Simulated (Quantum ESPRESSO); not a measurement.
# Ge (Fd-3m): phonons against volume, part 3 of 7

Which modes of Ge drive its thermal expansion?

Measurements to reproduce:
- volume expansion coefficient 16.2 1e-6/K, heat capacity C_P per formula unit 23.3 J/mol/K and bulk modulus 78 GPa near room temperature (given in “High-Throughput Prediction of Finite-Temperature Properties using the Quasi-Harmonic Approximation”, 2016, arXiv:1603.06924)

Quantum ESPRESSO 7.5; DFT PBEsol, scalar-relativistic, plane waves, GBRV ultrasoft pseudopotentials.

So far. Step 2 (Probe on a coarse mesh): The start is under 0.81 GPa at this level and looks like a metal on this mesh. Step 3 (Relaxation): After the last step pw.x solved the final cell once more on a basis chosen for it, which moves the energy without moving the atoms.

### Step 4. Self-consistent run

A tight ground state at this cell gives the energy and pressure of this member.

Input file scf.in:

```
 &control
    calculation='scf',
    prefix='x',
    outdir='./tmp',
    pseudo_dir='./pseudo',
    tprnfor=.true.,
    tstress=.true.,
 /
 &system
    ibrav=0,
    nat=2,
    ntyp=1,
    ecutwfc=45.0,
    ecutrho=270.0,
    occupations='smearing',
    smearing='mv',
    degauss=0.02,
 /
 &electrons
    conv_thr=1.0d-12,
    mixing_beta=0.7,
    electron_maxstep=100,
 /
ATOMIC_SPECIES
 Ge     72.6300  Ge.upf
CELL_PARAMETERS angstrom
     0.000000000    2.834793571    2.834793571
     2.834793571    0.000000000    2.834793571
     2.834793571    2.834793571    0.000000000
ATOMIC_POSITIONS crystal
 Ge     0.000000000   0.000000000   0.000000000
 Ge     0.250000000   0.250000000   0.250000000
K_POINTS automatic
 12 12 12 0 0 0
```

On the command line:

```console
> OMP_NUM_THREADS=1 mpirun -n 8 pw.x -nk 8 -in scf.in > scf.out
```

The log of the run:

```text
[banner, memory and clock lines left out]
Program PWSCF v.7.5

     Message from routine setup:
     using ibrav=0 with symmetry is DISCOURAGED, use correct ibrav instead

     G-vector sticks info

     bravais-lattice index     =            0
     lattice parameter (alat)  =       7.5759  a.u.
     unit-cell volume          =     307.4616 (a.u.)^3
     number of atoms/cell      =            2
     number of atomic types    =            1
     number of electrons       =        28.00
     number of Kohn-Sham states=           18
     kinetic-energy cutoff     =      45.0000  Ry
     charge density cutoff     =     270.0000  Ry
     scf convergence threshold =      1.0E-12
     mixing beta               =       0.7000
     number of iterations used =            8  plain     mixing
     Exchange-correlation= SLA  PW   PSX  PSC
                           (   1   4  10   8   0   0   0)

     celldm(1)=   7.575919  celldm(2)=   0.000000  celldm(3)=   0.000000
     celldm(4)=   0.000000  celldm(5)=   0.000000  celldm(6)=   0.000000

     crystal axes: (cart. coord. in units of alat)
               a(1) = (   0.000000   0.707107   0.707107 )
               a(2) = (   0.707107   0.000000   0.707107 )
               a(3) = (   0.707107   0.707107   0.000000 )

     reciprocal axes: (cart. coord. in units 2 pi/alat)
               b(1) = ( -0.707107  0.707107  0.707107 )
               b(2) = (  0.707107 -0.707107  0.707107 )
               b(3) = (  0.707107  0.707107 -0.707107 )

     PseudoPot. # 1 for Ge read from file:
     ./pseudo/Ge.upf
     Pseudo is Ultrasoft + core correction, Zval = 14.0
     Using radial grid of  873 points,  6 beta functions with:
                l(1) =   0
                l(2) =   0
                l(3) =   1
                l(4) =   1
                l(5) =   2
                l(6) =   2
     Q(r) pseudized with  8 coefficients,  rinner =    1.400   1.400   1.400
                                                       1.400   1.400

     atomic species   valence    mass     pseudopotential
     Ge               14.00    72.63000     Ge( 1.00)

     48 Sym. Ops., with inversion, found (24 have fractional translation)

   Cartesian axes

     site n.     atom                  positions (alat units)
         1        Ge     tau(   1) = (   0.0000000   0.0000000   0.0000000  )
         2        Ge     tau(   2) = (   0.3535534   0.3535534   0.3535534  )

     number of k points=    72  Marzari-Vanderbilt smearing, width (Ry)=  0.0200
                       cart. coord. in units 2pi/alat
        k(    1) = (   0.0000000   0.0000000   0.0000000), wk =   0.0011574
        k(    2) = (   0.0589256   0.0589256  -0.0589256), wk =   0.0092593
        k(    3) = (   0.1178511   0.1178511  -0.1178511), wk =   0.0092593
        k(    4) = (   0.1767767   0.1767767  -0.1767767), wk =   0.0092593
        k(    5) = (   0.2357023   0.2357023  -0.2357023), wk =   0.0092593
        k(    6) = (   0.2946278   0.2946278  -0.2946278), wk =   0.0092593
        k(    7) = (  -0.3535534  -0.3535534   0.3535534), wk =   0.0046296
        k(    8) = (   0.1178511   0.0000000  -0.0000000), wk =   0.0069444
        k(    9) = (   0.1767767   0.0589256  -0.0589256), wk =   0.0277778
        k(   10) = (   0.2357023   0.1178511  -0.1178511), wk =   0.0277778
        k(   11) = (   0.2946278   0.1767767  -0.1767767), wk =   0.0277778
        k(   12) = (   0.3535534   0.2357023  -0.2357023), wk =   0.0277778
        k(   13) = (  -0.2946278  -0.4124790   0.4124790), wk =   0.0277778
        k(   14) = (  -0.2357023  -0.3535534   0.3535534), wk =   0.0277778
        k(   15) = (  -0.1767767  -0.2946278   0.2946278), wk =   0.0277778
        k(   16) = (  -0.1178511  -0.2357023   0.2357023), wk =   0.0277778
[...]
k(   65) = (  -0.2357023  -0.4714045   0.7071068), wk =   0.0277778
        k(   66) = (  -0.1767767  -0.4124790   0.6481812), wk =   0.0555556
        k(   67) = (  -0.1178511  -0.3535534   0.5892557), wk =   0.0277778
        k(   68) = (  -0.1178511  -0.4714045   0.7071068), wk =   0.0277778
        k(   69) = (  -0.0589256  -0.4124790   0.6481812), wk =   0.0555556
        k(   70) = (   0.0000000  -0.3535534   0.5892557), wk =   0.0277778
        k(   71) = (  -0.7071068   0.2357023   0.0000000), wk =   0.0138889
        k(   72) = (  -0.7071068   0.3535534   0.0000000), wk =   0.0069444

     Dense  grid:    23049 G-vectors     FFT dimensions: (  40,  40,  40)

     Smooth grid:    12507 G-vectors     FFT dimensions: (  36,  36,  36)

     Initial potential from superposition of free atoms

     starting charge      27.9984, renormalised to      28.0000
     Starting wfcs are   18 randomized atomic wfcs

     per-process dynamical memory:    22.9 Mb

     Self-consistent Calculation

     iteration #  1     ecut=    45.00 Ry     beta= 0.70
     Davidson diagonalization with overlap
     ethr =  1.00E-02,  avg # of iterations =  3.3

     Threshold (ethr) on eigenvalues was too large:
     Diagonalizing with lowered threshold

     Davidson diagonalization with overlap
     ethr =  1.12E-04,  avg # of iterations =  2.6

     total energy              =    -426.38006956 Ry
     estimated scf accuracy    <       0.03262552 Ry

     iteration #  2     ecut=    45.00 Ry     beta= 0.70
     Davidson diagonalization with overlap
     ethr =  1.17E-04,  avg # of iterations =  1.0

     total energy              =    -426.38108549 Ry
     estimated scf accuracy    <       0.00138668 Ry

     iteration #  3     ecut=    45.00 Ry     beta= 0.70
     Davidson diagonalization with overlap
     ethr =  4.95E-06,  avg # of iterations =  3.0

     total energy              =    -426.38115824 Ry
     estimated scf accuracy    <       0.00002312 Ry

     iteration #  4     ecut=    45.00 Ry     beta= 0.70
     Davidson diagonalization with overlap
     ethr =  8.26E-08,  avg # of iterations =  2.2

     total energy              =    -426.38116609 Ry
     estimated scf accuracy    <       0.00000246 Ry

     iteration #  5     ecut=    45.00 Ry     beta= 0.70
     Davidson diagonalization with overlap
     ethr =  8.79E-09,  avg # of iterations =  2.0

     total energy              =    -426.38116652 Ry
     estimated scf accuracy    <       0.00000005 Ry

     iteration #  6     ecut=    45.00 Ry     beta= 0.70
     Davidson diagonalization with overlap
     ethr =  1.93E-10,  avg # of iterations =  3.1

     total energy              =    -426.38116655 Ry
     estimated scf accuracy    <          5.1E-09 Ry

     iteration #  7     ecut=    45.00 Ry     beta= 0.70
[...]
11.4647  12.3323

          k = 0.1768 0.1768-0.1768 (  1558 PWs)   bands (ev):

   -16.5655 -16.5655 -16.5390 -16.4836 -16.4836 -16.3294 -16.3294 -16.3140
   -16.2707 -16.2707  -3.7570   3.5213   7.3714   7.3714   8.8446  11.8483
    11.8483  13.7832

          k = 0.2357 0.2357-0.2357 (  1561 PWs)   bands (ev):

   -16.5693 -16.5693 -16.5346 -16.4757 -16.4757 -16.3349 -16.3349 -16.3192
   -16.2667 -16.2667  -3.2322   2.1573   7.0887   7.0887   8.5788  11.9874
    11.9874  15.1695

          k = 0.2946 0.2946-0.2946 (  1565 PWs)   bands (ev):

   -16.5712 -16.5712 -16.5314 -16.4716 -16.4716 -16.3375 -16.3375 -16.3230
   -16.2647 -16.2647  -2.6885   1.1005   6.9120   6.9120   8.4082  11.9739
    11.9739  15.2962

          k =-0.3536-0.3536 0.3536 (  1568 PWs)   bands (ev):

   -16.5717 -16.5717 -16.5302 -16.4704 -16.4704 -16.3381 -16.3381 -16.3244
   -16.2641 -16.2641  -2.4139   0.6534   6.8521   6.8521   8.3501  11.9520
    11.9520  15.2158

          k = 0.1179 0.0000-0.0000 (  1551 PWs)   bands (ev):

   -16.5521 -16.5502 -16.5502 -16.5077 -16.5000 -16.3231 -16.3000 -16.3000
   -16.2946 -16.2804  -4.3837   6.6194   7.7821   7.7821   9.7572  10.4263
    11.3863  11.3863

          k = 0.1768 0.0589-0.0589 (  1546 PWs)   bands (ev):

[...]
11.9479  12.2382

          k = 0.2357 0.1179-0.1179 (  1562 PWs)   bands (ev):

[...]
12.3970  13.2306

          k = 0.2946 0.1768-0.1768 (  1573 PWs)   bands (ev):

[...]
12.5425  14.0948

          k = 0.3536 0.2357-0.2357 (  1562 PWs)   bands (ev):

[...]
12.4483  15.0385

          k =-0.2946-0.4125 0.4125 (  1554 PWs)   bands (ev):

[...]
12.2886  15.5203

          k =-0.2357-0.3536 0.3536 (  1555 PWs)   bands (ev):

[...]
12.1542  15.5745

          k =-0.1768-0.2946 0.2946 (  1564 PWs)   bands (ev):

[...]
12.0642  15.0847

          k =-0.1179-0.2357 0.2357 (  1565 PWs)   bands (ev):

[...]
k =-0.0589-0.1768 0.1768 (  1558 PWs)   bands (ev):

[...]
k =-0.0000-0.1179 0.1179 (  1550 PWs)   bands (ev):

[...]
k = 0.2357 0.0000-0.0000 (  1559 PWs)   bands (ev):

[...]
k = 0.2946 0.0589-0.0589 (  1559 PWs)   bands (ev):

[...]
k = 0.3536 0.1179-0.1179 (  1560 PWs)   bands (ev):

[...]
k = 0.4125 0.1768-0.1768 (  1579 PWs)   bands (ev):

[...]
k =-0.2357-0.4714 0.4714 (  1567 PWs)   bands (ev):

[...]
k =-0.1768-0.4125 0.4125 (  1563 PWs)   bands (ev):

[...]
k =-0.1179-0.3536 0.3536 (  1569 PWs)   bands (ev):

[...]
k =-0.0589-0.2946 0.2946 (  1561 PWs)   bands (ev):

[...]
k = 0.0000-0.2357 0.2357 (  1558 PWs)   bands (ev):

[...]
k = 0.3536 0.0000 0.0000 (  1587 PWs)   bands (ev):

[...]
k = 0.4125 0.0589-0.0589 (  1569 PWs)   bands (ev):

[...]
k = 0.4714 0.1179-0.1179 (  1578 PWs)   bands (ev):

[...]
k =-0.1768-0.5303 0.5303 (  1572 PWs)   bands (ev):

[...]
k =-0.1179-0.4714 0.4714 (  1566 PWs)   bands (ev):

[...]
k =-0.0589-0.4125 0.4125 (  1565 PWs)   bands (ev):

[...]
k = 0.0000-0.3536 0.3536 (  1564 PWs)   bands (ev):

[...]
k = 0.4714 0.0000-0.0000 (  1580 PWs)   bands (ev):

[...]
k = 0.5303 0.0589-0.0589 (  1579 PWs)   bands (ev):

[...]
k =-0.1179-0.5893 0.5893 (  1582 PWs)   bands (ev):

[...]
k =-0.0589-0.5303 0.5303 (  1571 PWs)   bands (ev):

[...]
k = 0.5893 0.0000-0.0000 (  1592 PWs)   bands (ev):

[...]
k = 0.0000-0.5893 0.5893 (  1582 PWs)   bands (ev):

[...]
k =-0.7071 0.0000 0.0000 (  1588 PWs)   bands (ev):

[...]
k = 0.2357 0.1179 0.0000 (  1564 PWs)   bands (ev):

[...]
k = 0.2946 0.1768-0.0589 (  1561 PWs)   bands (ev):

[...]
k = 0.3536 0.2357-0.1179 (  1571 PWs)   bands (ev):

[...]
k = 0.3536 0.1179 0.0000 (  1560 PWs)   bands (ev):

[...]
k = 0.4125 0.1768-0.0589 (  1568 PWs)   bands (ev):

[...]
k = 0.0000-0.2357 0.3536 (  1566 PWs)   bands (ev):

[...]
k = 0.4714 0.1179-0.0000 (  1566 PWs)   bands (ev):

[...]
k =-0.1179-0.5893 0.7071 (  1574 PWs)   bands (ev):

[...]
k =-0.0589-0.5303 0.6482 (  1573 PWs)   bands (ev):

[...]
k =-0.0000-0.4714 0.5893 (  1572 PWs)   bands (ev):

[...]
k =-0.7071 0.1179-0.0000 (  1572 PWs)   bands (ev):

[...]
k =-0.2357-0.4714 0.7071 (  1564 PWs)   bands (ev):

[...]
12.5223  15.2679

          k =-0.1768-0.4125 0.6482 (  1564 PWs)   bands (ev):

[...]
12.8293  15.4497

          k =-0.1179-0.3536 0.5893 (  1566 PWs)   bands (ev):

[...]
14.2421  14.2688

          k =-0.1179-0.4714 0.7071 (  1580 PWs)   bands (ev):

[...]
13.3958  16.0148

          k =-0.0589-0.4125 0.6482 (  1578 PWs)   bands (ev):

   -16.5962 -16.5900 -16.4759 -16.4382 -16.4195 -16.3939 -16.3870 -16.3575
   -16.2428 -16.2370  -1.0620  -0.0136   4.1079   4.8540  11.1189  12.4455
    13.0811  14.4539

          k = 0.0000-0.3536 0.5893 (  1574 PWs)   bands (ev):

   -16.5969 -16.5891 -16.4787 -16.4277 -16.4251 -16.3999 -16.3858 -16.3548
   -16.2438 -16.2366  -1.2798   0.2160   3.9900   5.0671  11.3695  12.6465
    12.9724  14.2143

          k =-0.7071 0.2357 0.0000 (  1586 PWs)   bands (ev):

   -16.5918 -16.5918 -16.4673 -16.4673 -16.4023 -16.4023 -16.3666 -16.3666
   -16.2409 -16.2409  -0.5539  -0.5539   4.5193   4.5193  10.8776  10.8776
    14.7408  14.7408

          k =-0.7071 0.3536 0.0000 (  1564 PWs)   bands (ev):

   -16.5946 -16.5946 -16.4547 -16.4547 -16.4064 -16.4064 -16.3748 -16.3748
   -16.2383 -16.2383  -0.5284  -0.5284   4.3444   4.3444  12.5093  12.5093
    12.8806  12.8806

     the Fermi energy is     8.2553 ev

!    total energy              =    -426.38116656 Ry
     estimated scf accuracy    <          1.9E-14 Ry
     smearing contrib. (-TS)   =       0.00010834 Ry
     internal energy E=F+TS    =    -426.38127489 Ry

     The total energy is F=E-TS. E is the sum of the following terms:
     one-electron contribution =    -279.24827879 Ry
     hartree contribution      =     165.23054635 Ry
     xc contribution           =    -115.27269408 Ry
     ewald contribution        =    -197.09084838 Ry

     convergence has been achieved in   9 iterations

     Forces acting on atoms (cartesian axes, Ry/au):

     atom    1 type  1   force =     0.00000000    0.00000000   -0.00000000
     atom    2 type  1   force =    -0.00000000   -0.00000000    0.00000000

     Total force =     0.000000     Total SCF correction =     0.000000

     Computing stress (Cartesian axis) and pressure

          total   stress  (Ry/bohr**3)                   (kbar)     P=       -0.00
  -0.00000002   0.00000000   0.00000000           -0.00        0.00        0.00
   0.00000000  -0.00000002   0.00000000            0.00       -0.00        0.00
   0.00000000   0.00000000  -0.00000002            0.00        0.00       -0.00

     XML data file, charge density, pseudopotentials, collected wavefunctions
```

The job ended after 5.8 s (8 MPI ranks of Arm Neoverse V2, shared host; 44 s of CPU time).

On a basis chosen for the relaxed cell the pressure is 0 GPa, small enough for phonons.

[end of part 3 of 7]

[Logs are printed without paths, hosts, clocks, repeated set-up lines and the standing remarks that a program may print on its own settings, such as how far it seeks lower states.]

[Hosts, paths, dates, database ids (printed as entryN), source tags and the programs' standing remarks are cut or masked in the printed files.]

[A step with changed settings may run another functional than the one named; its input shows which.]

[Pressures of single members of a volume series are the stress at the run's cutoff; with an incomplete basis they can lie off −dE/dV of the same runs, and they are not shown converged.]
